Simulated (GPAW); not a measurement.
**How the form of the self-energy moves the gap of CdTe (P6_3mc)**

Aim: compare treatments of exchange, screening and correlation for the gap of CdTe (P6_3mc).

Main program and level: GPAW 26.7.0; LDA and many-body steps on it, plane waves.

This is a report of a sequence of runs, with most program output left out.

**1. The structure**

It takes space group P6_3mc (No. 186, hexagonal). The conventional cell has a = 4.633 Å, b = 4.633 Å, c = 7.602 Å, α = 90.00°, β = 90.00°, γ = 120.00°. Nearest to Cd lie 4 Te at 2.84 to 2.85 Å. Te has 4 Cd at 2.84 to 2.85 Å nearest. Farther neighbours and most contacts between anions are not listed.

Structure file:

```cif
data_structure
_symmetry_space_group_name_H-M 'P 1'
_symmetry_Int_Tables_number 1
_cell_length_a 4.6333
_cell_length_b 4.6333
_cell_length_c 7.6024
_cell_angle_alpha 90.000
_cell_angle_beta 90.000
_cell_angle_gamma 120.000
_cell_volume 141.34
loop_
_atom_site_label
_atom_site_type_symbol
_atom_site_fract_x
_atom_site_fract_y
_atom_site_fract_z
_atom_site_occupancy
Cd1 Cd 0.33333 0.66667 0.00036 1
Cd2 Cd 0.66667 0.33333 0.50036 1
Te3 Te 0.33333 0.66667 0.37464 1
Te4 Te 0.66667 0.33333 0.87464 1
```

The cell and positions are those that the Materials Project relaxed with its own functionals (PBE, PBE+U or r2SCAN), kept fixed. This is not the form that CdTe usually takes at ambient conditions. Spin-orbit coupling is left out unless a step names it.

**2. Empty states on the mesh, 3×3×2 mesh, 330 bands**

This step: GPAW 26.7.0; DFT, LDA, plane waves, PAW.

The sums over transitions need many empty states on a uniform mesh; this step solves for them.

Contents of run.py:

```python
import json
import numpy as np
from gpaw.mpi import world
from gpaw import GPAW

calc = GPAW('gs.gpw').fixed_density(kpts={'size': (3, 3, 2), 'gamma': True},
    parallel={'domain': 1, 'band': 1},
    txt='nscf.txt')
calc.diagonalize_full_hamiltonian(nbands=330)
calc.write('full.gpw', mode='all')
res = {}
kpts = calc.get_ibz_k_points()
res['kpts'] = kpts
res['eigenvalues'] = [calc.get_eigenvalues(kpt=k) for k in range(len(kpts))]
res['n_electrons'] = calc.get_number_of_electrons()

if world.rank == 0:
    with open('result.json', 'w') as f:
        json.dump(res, f, default=lambda x: x.tolist())
```

Started as:

```sh
$ mpirun -n 4 gpaw python run.py
```

It took 28 s on 4 MPI ranks of AMD EPYC 9R14 (Zen 4), shared host; peak memory 3.1 GiB; 1.9 min of CPU time.

This step gave:

```
gap                                                           : 0.4341 eV
k of the valence top                                          : 0, 0, 0
k of the conduction bottom                                    : 0, 0, 0
least direct gap                                              : 0.4341 eV
k points computed                                             : 6
lowest point of the top converged band, above the valence top : 89.5051 eV
```

On this mesh the gap is 0.434 eV.

**3. G0W0, Godby-Needs plasmon pole**

G0W0 replaces the xc potential by the self-energy, built once from these orbitals. Only a window of levels is corrected, while the sums run over the empty bands that the input names.

This step: G0W0 with a vertex from the rALDA kernel on LDA, plane waves, PAW.

Contents of run.py:

```python
import json
import numpy as np
from gpaw.mpi import world
from gpaw.response.g0w0 import G0W0

gw = G0W0('full.gpw',
    filename='gw',
    kpts=[0],
    bands=(16, 20),
    ecut=100,
    nbands=320,
    integrate_gamma='WS',
    ppa=True,
    xc='rALDA',
    fxc_mode=None,
    fxc_modes=['GWP', 'GWS', 'GWG'],
    do_GW_too=True)
gw.calculate()
res = {mode: {k: v for k, v in r.items() if k != 'sigma_eskwn'}
       for mode, r in gw.all_results.items()}

if world.rank == 0:
    with open('result.json', 'w') as f:
        json.dump(res, f, default=lambda x: x.tolist())
```

Started as:

```sh
$ mpirun -n 4 gpaw python run.py
```

Elapsed: 8.4 min, on 4 MPI ranks; peak memory 11 GiB.

Numbers from this step:

| Quantity | Value |
| --- | --- |
| gap with the vertex in the polarisability | 1.262 eV |
| gap with the vertex in the self-energy | 1.381 eV |
| gap with the vertex in both | 1.328 eV |
| G0W0 gap on the points computed | 1.317 eV |
| least direct G0W0 gap on the computed points | 1.317 eV |
| Z at the valence top | 0.7846 |
| Z at the conduction bottom | 0.7976 |
| starting gap on the mesh | 0.4341 eV |
| k of the valence top | 0, 0, 0 |
| k of the conduction bottom | 0, 0, 0 |

The gap on the mesh goes from 0.43 eV to 1.32 eV, a correction of +0.88 eV.

**4. G0W0 with rALDA vertex**

Changes to run.py since step 3:

```diff
@@ -9,4 +9,4 @@
     bands=(16, 20),
-    ecut=100,
-    nbands=320,
+    ecut=60,
+    nbands=149,
     integrate_gamma='WS',
@@ -14,5 +14,3 @@
     xc='rALDA',
-    fxc_mode=None,
-    fxc_modes=['GWP', 'GWS', 'GWG'],
-    do_GW_too=True)
+    fxc_mode='GWG')
 gw.calculate()
```

Started as:

```sh
$ mpirun -n 4 gpaw python run.py
```

The job ended after 1.9 min (4 MPI ranks; peak memory 5 GiB; 7.7 min of CPU time).

Numbers from this step:

- quasiparticle gap on the points computed: 1.349 eV
- least direct quasiparticle gap on the computed points: 1.349 eV
- Z at the valence top: 0.7916
- Z at the conduction bottom: 0.8062
- starting gap on the mesh: 0.4341 eV
- k of the valence top: 0, 0, 0
- k of the conduction bottom: 0, 0, 0

Against G0W0 in GPAW (3×3×2 mesh, 320 bands, screening to 100 eV, Godby-Needs plasmon pole), the gap moves by +0.033 eV.

**5. The runs together**

Times are wall times on 4 MPI ranks of AMD EPYC 9R14 (Zen 4), shared host, good to a factor of about two.

```
                           run   mesh  bands  screening cutoff (eV)  DFT gap (eV)  gap on the mesh (eV)  direct (eV)     time
G0W0, Godby-Needs plasmon pole  3×3×2    320                    100         0.434                 1.317        1.317  8.4 min
        G0W0 with rALDA vertex  3×3×2    149                     60         0.434                 1.349        1.349  1.9 min
```

**6. Results**

| Quantity | Value |
| --- | --- |
| G0W0, Godby-Needs plasmon pole | 1.317 eV |
| G0W0 with rALDA vertex | 1.349 eV |
| known limits | not at the basis limit; no spin-orbit coupling; coarse k mesh |

G0W0 with rALDA vertex: +0.033 eV against G0W0, Godby-Needs plasmon pole, at other bands or cutoff, so not like for like. With the rALDA kernel as a vertex the gap is 1.26 eV (in the polarisability), 1.38 eV (in the self-energy) and 1.33 eV (in both), against 1.32 eV without. Bands and cutoff are finite, so the gap is not at the basis limit. The miss can reach some tenths of an eV and take either sign; the mesh is an error of its own. These stock PAW sets were not made for GW; the filled d or f shell of Te lies in the frozen core, which bears on start and correction. In the G0W0 runs levels were corrected at 1 k point alone, so a gap called «on the mesh» is the least over those, and an edge elsewhere would be missed. The 3×3×2 mesh is coarse for this cell, which bears on the long-range parts of exchange and screening. The many-body steps are scalar-relativistic: spin-orbit coupling is not in them.

[Paths, hosts, dates, memory and timing lines, banners, echoed tables and standing remarks are left out of the program output.]

[Logs are printed without paths, hosts, clocks, repeated set-up lines and the standing remarks that a program may print on its own settings, such as how far it seeks lower states.]

[Runs of the session that timed out or met a known fault of the program may be left out.]

[Hosts, paths, dates, database ids (printed as entryN), source tags and the programs' standing remarks are cut or masked in the printed files.]
